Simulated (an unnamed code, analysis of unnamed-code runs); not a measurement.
## Reproducing a measured local vibrational mode: Na-H pair in ZnO

Aim: the local vibrational mode of the Na-H pair in ZnO, to be set beside the measurement. Set-up: PBE, 72-site cell, PBE lattice, 420 eV, k: the single point 1/4 1/4 1/4, 17 sites displaced. The model is a cell of 72 host atoms with Na put on another atom's site and H put in between. The frequencies come from force constants among the defect atom and its neighbours, with the masses of the isotopes named.

**The experiment.** O-H stretch, 1H: 3304 cm⁻¹ at 9 K, by FTIR absorption (“Critical increase in Na-doping facilitates acceptor band movements that yields ~180 meV shallow hole conduction in ZnO bulk crystals”, 2017, pmc:5341155). The runs below try to reproduce this.

Main program and level: unnamed code; plane-wave PAW DFT, PBE; relaxation of all atoms of a defect supercell.

## (1) Starting point

The cell holds 73 atoms: 35 Zn, 36 O, 1 Na and 1 H. Its edges and angles: a = 9.839 Å, b = 9.839 Å, c = 10.587 Å, α = 90.0°, β = 90.0°, γ = 120.0°. It derives from ZnO (space group P6_3mc). Nearest the centre at fractional (0.556, 0.444, 0.642): O39 at 0.50 Å, H73 at 1.51 Å, Na38 at 1.51 Å, Zn61 at 2.21 Å, Zn29 at 2.21 Å, Zn37 at 2.21 Å, O60 at 2.86 Å, O28 at 2.86 Å.

The host's primitive cell comes from a first run (plane-wave PAW DFT, PBE; relaxation of the host's cell and atoms): vectors of 3.280, 3.280 and 5.293 Å. That is 12.33 Å³ an atom, 3.6 % over the diffraction cell's volume. The supercell is built on it.

## (2) Relaxation, charge 0

Every later number rests on the structure around the defect, so the atoms are relaxed at the host's lattice first.

Input file relax/input.yaml:

```yaml
relax:
  f_tol: 0.01
  max_steps: 80
  random_displacement: { amplitude: 0.02, seed: 938 }
crystal:
  lattice:
    - [9.83855992, 0.0, 0.0]
    - [-4.91927996, 8.52044283, 0.0]
    - [0.0, 0.0, 10.58650209]
  atoms:
    - { symbol: Zn, position: [0.111111111, 0.222222222, 0.249983552] }
    - { symbol: Zn, position: [0.222222222, 0.111111111, -1.6448e-05] }
    - { symbol: O, position: [0.222222222, 0.111111111, 0.189521448] }
    - { symbol: O, position: [0.111111111, 0.222222222, 0.439521448] }
    - { symbol: Zn, position: [0.111111111, 0.222222222, 0.749983552] }
    - { symbol: Zn, position: [0.222222222, 0.111111111, 0.499983552] }
    - { symbol: O, position: [0.222222222, 0.111111111, 0.689521448] }
    - { symbol: O, position: [0.111111111, 0.222222222, 0.939521448] }
    - { symbol: Zn, position: [0.111111111, 0.555555556, 0.249983552] }
    - { symbol: Zn, position: [0.222222222, 0.444444444, -1.6448e-05] }
    - { symbol: O, position: [0.222222222, 0.444444444, 0.189521448] }
    - { symbol: O, position: [0.111111111, 0.555555556, 0.439521448] }
    - { symbol: Zn, position: [0.111111111, 0.555555556, 0.749983552] }
    - { symbol: Zn, position: [0.222222222, 0.444444444, 0.499983552] }
    - { symbol: O, position: [0.222222222, 0.444444444, 0.689521448] }
    - { symbol: O, position: [0.111111111, 0.555555556, 0.939521448] }
    - { symbol: Zn, position: [0.111111111, 0.888888889, 0.249983552] }
    - { symbol: Zn, position: [0.222222222, 0.777777778, -1.6448e-05] }
    - { symbol: O, position: [0.222222222, 0.777777778, 0.189521448] }
    - { symbol: O, position: [0.111111111, 0.888888889, 0.439521448] }
    - { symbol: Zn, position: [0.111111111, 0.888888889, 0.749983552] }
    - { symbol: Zn, position: [0.222222222, 0.777777778, 0.499983552] }
    - { symbol: O, position: [0.222222222, 0.777777778, 0.689521448] }
    - { symbol: O, position: [0.111111111, 0.888888889, 0.939521448] }
    - { symbol: Zn, position: [0.444444444, 0.222222222, 0.249983552] }
    - { symbol: Zn, position: [0.555555556, 0.111111111, -1.6448e-05] }
    - { symbol: O, position: [0.555555556, 0.111111111, 0.189521448] }
    - { symbol: O, position: [0.444444444, 0.222222222, 0.439521448] }
    - { symbol: Zn, position: [0.444444444, 0.222222222, 0.749983552] }
    - { symbol: Zn, position: [0.555555556, 0.111111111, 0.499983552] }
    - { symbol: O, position: [0.555555556, 0.111111111, 0.689521448] }
    - { symbol: O, position: [0.444444444, 0.222222222, 0.939521448] }
    - { symbol: Zn, position: [0.444444444, 0.555555556, 0.249983552] }
    - { symbol: Zn, position: [0.555555556, 0.444444444, -1.6448e-05] }
    - { symbol: O, position: [0.555555556, 0.444444444, 0.189521448] }
    - { symbol: O, position: [0.444444444, 0.555555556, 0.439521448] }
    - { symbol: Zn, position: [0.444444444, 0.555555556, 0.749983552] }
    - { symbol: Na, position: [0.555555556, 0.444444444, 0.499983552] }
    - { symbol: O, position: [0.555555556, 0.444444444, 0.689521448] }
    - { symbol: O, position: [0.444444444, 0.555555556, 0.939521448] }
    - { symbol: Zn, position: [0.444444444, 0.888888889, 0.249983552] }
    - { symbol: Zn, position: [0.555555556, 0.777777778, -1.6448e-05] }
    - { symbol: O, position: [0.555555556, 0.777777778, 0.189521448] }
    - { symbol: O, position: [0.444444444, 0.888888889, 0.439521448] }
    - { symbol: Zn, position: [0.444444444, 0.888888889, 0.749983552] }
    - { symbol: Zn, position: [0.555555556, 0.777777778, 0.499983552] }
    - { symbol: O, position: [0.555555556, 0.777777778, 0.689521448] }
    - { symbol: O, position: [0.444444444, 0.888888889, 0.939521448] }
    - { symbol: Zn, position: [0.777777778, 0.222222222, 0.249983552] }
    - { symbol: Zn, position: [0.888888889, 0.111111111, -1.6448e-05] }
    - { symbol: O, position: [0.888888889, 0.111111111, 0.189521448] }
    - { symbol: O, position: [0.777777778, 0.222222222, 0.439521448] }
    - { symbol: Zn, position: [0.777777778, 0.222222222, 0.749983552] }
    - { symbol: Zn, position: [0.888888889, 0.111111111, 0.499983552] }
    - { symbol: O, position: [0.888888889, 0.111111111, 0.689521448] }
    - { symbol: O, position: [0.777777778, 0.222222222, 0.939521448] }
    - { symbol: Zn, position: [0.777777778, 0.555555556, 0.249983552] }
    - { symbol: Zn, position: [0.888888889, 0.444444444, -1.6448e-05] }
    - { symbol: O, position: [0.888888889, 0.444444444, 0.189521448] }
    - { symbol: O, position: [0.777777778, 0.555555556, 0.439521448] }
    - { symbol: Zn, position: [0.777777778, 0.555555556, 0.749983552] }
    - { symbol: Zn, position: [0.888888889, 0.444444444, 0.499983552] }
    - { symbol: O, position: [0.888888889, 0.444444444, 0.689521448] }
    - { symbol: O, position: [0.777777778, 0.555555556, 0.939521448] }
    - { symbol: Zn, position: [0.777777778, 0.888888889, 0.249983552] }
    - { symbol: Zn, position: [0.888888889, 0.777777778, -1.6448e-05] }
    - { symbol: O, position: [0.888888889, 0.777777778, 0.189521448] }
    - { symbol: O, position: [0.777777778, 0.888888889, 0.439521448] }
    - { symbol: Zn, position: [0.777777778, 0.888888889, 0.749983552] }
    - { symbol: Zn, position: [0.888888889, 0.777777778, 0.499983552] }
    - { symbol: O, position: [0.888888889, 0.777777778, 0.689521448] }
    - { symbol: O, position: [0.777777778, 0.888888889, 0.939521448] }
    - { symbol: H, position: [0.555555999, 0.444444001, 0.784609448] }
basis:
  ecutwfc: 420
  xc_grid: 2
hamiltonian:
  xc: pbe
kpoints:
  mp_grid: { grid: [1, 1, 1], shift: [0.25, 0.25, 0.25] }
scf:
  occupations: { method: fermi_dirac, width: 0.01 }
  max_iter: 120
output:
  forces: true
checkpoint:
  write: "../relax.run"
  compress: false
  write_wavefunctions: true
  write_every: 100000
```

Started as:

```
> dft run input.yaml --threads 4 --pin off --max-ram 7536MiB --backend cpu --events-out ev --progress --plain --runs-dir out
```

Numbers of over 12 decimals in the logs are rounded to 6 here.

Output:

```text
[... repeated set-up lines and file paths are left out, and long positions are rounded to six places ...]
Engine: dft, aarch64-unknown-linux-gnu
Pseudopotentials: kind: paw
Pseudopotential: Zn, paw, valence charge 12, recommended cutoff 420 eV (normal), Zn.paw
Pseudopotential: O, paw, valence charge 6, recommended cutoff 420 eV (normal), O.paw
Pseudopotential: Na, paw, valence charge 9, recommended cutoff 420 eV (normal), Na.paw
Pseudopotential: H, paw, valence charge 1, recommended cutoff 420 eV (normal), H.paw
Functional definition: PBE
  parameter kappa = 0.804
  parameter beta = 0.066725
  exchange = pbe_x(kappa = kappa, mu = beta*pi^2/3)
  correlation = pbe_c(beta = beta)
Crystal: 73 atoms, lattice volume = 887.455 Å³
Basis set: ecut = 420 eV, 17351 PW (Γ), exchange–correlation on 144×144×144 points (8 copies of the dense FFT grid, shifted against one another)
Bands: 396, of which v1, the nominal top of the filled ones, is band 323 counted from 1 (322 counted from 0)
Symmetry: 1 space group operations
k-points: 1
Non-local potential: Zn, projectors of the file, l = 0: 2, l = 1: 2, l = 2: 3, l = 3: 1
Non-local potential: O, projectors of the file, l = 0: 2, l = 1: 2, l = 2: 1
Non-local potential: Na, projectors of the file, l = 0: 3, l = 1: 2, l = 2: 1
Non-local potential: H, projectors of the file, l = 0: 2, l = 1: 1
PAW form: soft (Blöchl's): semilocal exchange-correlation on the pseudo side does not see the compensation charge
PAW one-centre angular grid: Zn, 590 points (default); XC on 64 Gauss nodes
PAW one-centre angular grid: O, 110 points (default); XC on 64 Gauss nodes
PAW one-centre angular grid: Na, 110 points (default); XC on 64 Gauss nodes
PAW one-centre angular grid: H, 110 points (default); XC on 64 Gauss nodes
Initial density: superposition of atomic densities (neutral atoms: chi_scale 0, normalization atom), corrected by the library's trained network
Initial wavefunctions: pseudopotential atomic-orbital guess
Functional: x = pbe(κ = 0.804, μ = 0.219515), c = pbe(β = 0.066725)
SCF iter   1: F=—  HF=-138108.119521 eV  |F-HF|=—  |Δ(HF+E_count)|=         —  Δρ=2.12e-3  dr2=3.14e-2  ethr=1.77e-3  ⟨swp⟩=6.0  Hψ=1641  notcnv=0  defer=7
preconditioner: auto → Resta (q_TF=auto, 2.588 Å⁻¹)  ε∞=7.3  [insulator: Δε(μ)=1.940 eV  Ē_g=12.638 eV  σ=0.010 eV  W_gap=1.00  n_scr=242 (ndim 8)  ℏωp=31.6 eV  f_vac=0.045  D(μ)=0.00/eV (n_scr^D=0)  ε∞_Penn≈7.3]
SCF iter   2: F=—  HF=-138108.117868 eV  |F-HF|=—  |Δ(HF+E_count)|=   1.65e-3  Δρ=1.01e-3  dr2=6.64e-3  ethr=4.86e-6  ⟨swp⟩=2.0  Hψ=783  notcnv=0  defer=69
SCF iter   3: F=—  HF=-138108.119135 eV  |F-HF|=—  |Δ(HF+E_count)|=   1.27e-3  Δρ=4.25e-4  dr2=2.50e-3  ethr=1.03e-6  ⟨swp⟩=2.0  Hψ=622  notcnv=0  defer=69
SCF iter   4: F=—  HF=-138108.119228 eV  |F-HF|=—  |Δ(HF+E_count)|=   9.30e-5  Δρ=1.69e-4  dr2=3.08e-4  ethr=3.88e-7  ⟨swp⟩=2.0  Hψ=614  notcnv=0  defer=69
SCF iter   5: F=—  HF=-138108.119626 eV  |F-HF|=—  |Δ(HF+E_count)|=   3.98e-4  Δρ=8.46e-5  dr2=7.83e-5  ethr=4.78e-8  ⟨swp⟩=2.0  Hψ=650  notcnv=0  defer=69
SCF iter   6: F=—  HF=-138108.119632 eV  |F-HF|=—  |Δ(HF+E_count)|=   6.13e-6  Δρ=3.94e-5  dr2=1.39e-5  ethr=1.21e-8  ⟨swp⟩=2.0  Hψ=649  notcnv=0  defer=69
SCF iter   7: F=-138108.119631 eV  HF=-138108.119631 eV  |F-HF|=9.29e-8  |Δ(HF+E_count)|=   1.64e-6  Δρ=1.64e-5  dr2=2.19e-6  ethr=3.87e-10  ⟨swp⟩=3.0  Hψ=1484  notcnv=0
SCF 1 converged in 7 iterations: F = -138108.119631 eV  dr2 = 2.19e-6
  greatest PAW one-centre occupation: 1.001 electrons in one spin orbital (limit 2), on the Na atom at site 37 (counted from 0), in its partial waves of l = 1
relax step   1: F+E_penalty+E_count = -138108.11963092 eV  Δ(F+E_penalty+E_count) = +0.000e0 eV  max|allowed force component| = 2.444e0 eV/Å  Δτ_max = 0.0000 Å  (7 SCF iters, dr2 threshold 2.50e-6 eV, accepted)
[... the SCF cycles and remarks between the steps are left out from here to the last step ...]
relax step   2: F+E_penalty+E_count = -138109.37900525 eV  Δ(F+E_penalty+E_count) = -1.259e0 eV  max|allowed force component| = 1.824e0 eV/Å  Δτ_max = 0.1297 Å  (7 SCF iters, dr2 threshold 1.00e-4 eV, accepted)
relax step   3: F+E_penalty+E_count = -138110.07643702 eV  Δ(F+E_penalty+E_count) = -6.974e-1 eV  max|allowed force component| = 2.123e-1 eV/Å  Δτ_max = 0.1985 Å  (7 SCF iters, dr2 threshold 1.00e-4 eV, accepted)
relax step   4: F+E_penalty+E_count = -138110.10303121 eV  Δ(F+E_penalty+E_count) = -2.659e-2 eV  max|allowed force component| = 6.436e-2 eV/Å  Δτ_max = 0.0443 Å  (7 SCF iters, dr2 threshold 2.82e-6 eV, accepted)
relax step   5: F+E_penalty+E_count = -138110.10434410 eV  Δ(F+E_penalty+E_count) = -1.313e-3 eV  max|allowed force component| = 1.347e-2 eV/Å  Δτ_max = 0.0078 Å  (7 SCF iters, dr2 threshold 2.59e-7 eV, accepted)
SCF iter   1: F=—  HF=-138110.104440 eV  |F-HF|=—  |Δ(HF+E_count)|=         —  Δρ=2.81e-4  dr2=3.24e-4  ethr=4.11e-7  ⟨swp⟩=5.0  Hψ=1100  notcnv=0  defer=67
SCF iter   2: F=—  HF=-138110.104320 eV  |F-HF|=—  |Δ(HF+E_count)|=   1.19e-4  Δρ=1.37e-4  dr2=7.89e-5  ethr=5.02e-8  ⟨swp⟩=3.0  Hψ=778  notcnv=0  defer=67
SCF iter   3: F=—  HF=-138110.104602 eV  |F-HF|=—  |Δ(HF+E_count)|=   2.82e-4  Δρ=3.02e-5  dr2=7.97e-6  ethr=1.22e-8  ⟨swp⟩=2.0  Hψ=652  notcnv=0  defer=67
SCF iter   4: F=—  HF=-138110.104601 eV  |F-HF|=—  |Δ(HF+E_count)|=   7.49e-7  Δρ=1.26e-5  dr2=1.65e-6  ethr=1.23e-9  ⟨swp⟩=3.0  Hψ=652  notcnv=0  defer=67
SCF iter   5: F=—  HF=-138110.104601 eV  |F-HF|=—  |Δ(HF+E_count)|=   3.61e-8  Δρ=7.46e-6  dr2=4.69e-7  ethr=2.56e-10  ⟨swp⟩=2.0  Hψ=651  notcnv=0  defer=67
SCF iter   6: F=—  HF=-138110.104601 eV  |F-HF|=—  |Δ(HF+E_count)|=   1.48e-7  Δρ=2.51e-6  dr2=1.03e-7  ethr=7.26e-11  ⟨swp⟩=3.0  Hψ=652  notcnv=0  defer=67
SCF iter   7: F=-138110.104601 eV  HF=-138110.104601 eV  |F-HF|=8.96e-9  |Δ(HF+E_count)|=   7.95e-9  Δρ=1.33e-6  dr2=2.55e-8  ethr=1.55e-11  ⟨swp⟩=4.0  Hψ=1239  notcnv=0
SCF 6 converged in 7 iterations: F = -138110.104601 eV  dr2 = 2.55e-8
relax step   6: F+E_penalty+E_count = -138110.10460105 eV  Δ(F+E_penalty+E_count) = -2.569e-4 eV  max|allowed force component| = 7.089e-3 eV/Å  Δτ_max = 0.0034 Å  (7 SCF iters, accepted)
NSCF: frozen V_eff on 1 k-points
the band table was solved once a step of the walk had ended and its energy, with any forces and stress, was formed, with the checks that follow a solve (1346 applications of the Hamiltonian). They found nothing against the state; [...]
SCF converged after 7 iterations
Free energy (F): -138110.104601 eV
Harris-Foulkes:  -138110.104601 eV  (|F-HF|=8.96e-9)
Internal energy: -138110.104601 eV  (E = F + TS)
E sigma→0 (E₀):  -138110.104601 eV
Fermi energy:    7.714394 eV
--- Per-component energies (eV) ---
  E_band       = 671.376455
  E_kinetic    = 10994.764564
  E_local      = -72838.795163  (includes V_loc(G=0)·N_el)
  E_nonlocal   = 23528.766904
  E_hartree    = 29835.887542
  E_xc         = -7464.685995
  E_vxc        = -5219.528511  (∫ρ·V_xc dr)
  E_paw        = -70078.625251  (= ΣΔE_a)
  E_vpaw       = -15465.682260  (= ΣTr[D̂ρ^β])
  E_aug_tail   = 0.073942  (compensation charges beyond the density's cutoff)
  E_ewald      = -52087.491145
  E_smearing   = -0.000000  (= −TS)
  E_closure    = 0.000000  (closes the sum)
  Σ components = -138110.104601   (vs F -138110.104601, Δ=0.00e0)
--- Forces (eV/Å), atoms counted from 1 ---
  atom   1  Zn    -0.00110130    -0.00260292    -0.00000120
  atom   2  Zn    -0.00089107    -0.00376878     0.00025467
  [... 25 atoms left out ...]
  atom  28  O      0.00057902     0.00401153     0.00246432
  atom  29  Zn    -0.00119193     0.00388099    -0.00384407
  [... 1 atom left out ...]
  atom  31  O      0.00159055    -0.00131735     0.00004390
  [... 4 atoms left out ...]
  atom  36  O      0.00138047    -0.00009494    -0.00000905
  atom  37  Zn    -0.00038999     0.00160802     0.00049848
  atom  38  Na    -0.00062552    -0.00040357    -0.00199321
  atom  39  O      0.00708914    -0.00355629     0.00556872
  [... 20 atoms left out ...]
  atom  60  O     -0.00182404    -0.00043321     0.00396451
  atom  61  Zn    -0.00406987    -0.00186853    -0.00469513
  [... 11 atoms left out ...]
  atom  73  H     -0.00463914     0.00203546    -0.00595608
  max |Σ_I F_I| component: 4.67e-4 eV/Å
--- Band table (eV) ---
  k-point 0: bands = ["-42.3683", "-14.3905", "-14.3339", "-14.3332", [... 388 left out ...] "16.6234", "16.6678", "16.7874", "16.8421"]
--- Relaxed structure (6 steps of the walk, 6 accepted, 0 SCFs on fresh bases) ---
  F+E_penalty+E_count = -138110.10460105 eV   max|allowed force component| = 7.089e-3 eV/Å
  atoms:
    - { symbol: Zn, position: [0.111086, 0.222769, 0.249022] }
    - { symbol: Zn, position: [0.221730, 0.110964, 8.507172614473741e-5] }
    [... 25 atoms left out ...]
    - { symbol: O, position: [0.435615, 0.204138, 0.436830] }
    - { symbol: Zn, position: [0.431704, 0.197382, 0.751383] }
    [... 1 atom left out ...]
    - { symbol: O, position: [0.557417, 0.110399, 0.687604] }
    [... 4 atoms left out ...]
    - { symbol: O, position: [0.435935, 0.564251, 0.436887] }
    - { symbol: Zn, position: [0.432022, 0.568300, 0.751548] }
    - { symbol: Na, position: [0.555816, 0.444296, 0.508348] }
    - { symbol: O, position: [0.555516, 0.444720, 0.723176] }
    [... 20 atoms left out ...]
    - { symbol: O, position: [0.795958, 0.564455, 0.436888] }
    - { symbol: Zn, position: [0.802683, 0.568489, 0.751495] }
    [... 11 atoms left out ...]
    - { symbol: H, position: [0.555624, 0.444096, 0.815819] }
```

It took 2.4 min on 4 threads of Arm Neoverse V1, shared host; peak memory 2.2 GiB.

(Part 1 of 2 ends here.)

[Logs are printed without paths, hosts, clocks, repeated set-up lines and the standing remarks that a program may print on its own settings, such as how far it seeks lower states.]

[Hosts, paths, dates, database ids (printed as entryN), source tags and the programs' standing remarks are cut or masked in the printed files.]

[For some hosts the program warned that the k-mesh of the response run may be too coarse for force constants and the static dielectric constant; such warnings are not shown here.]
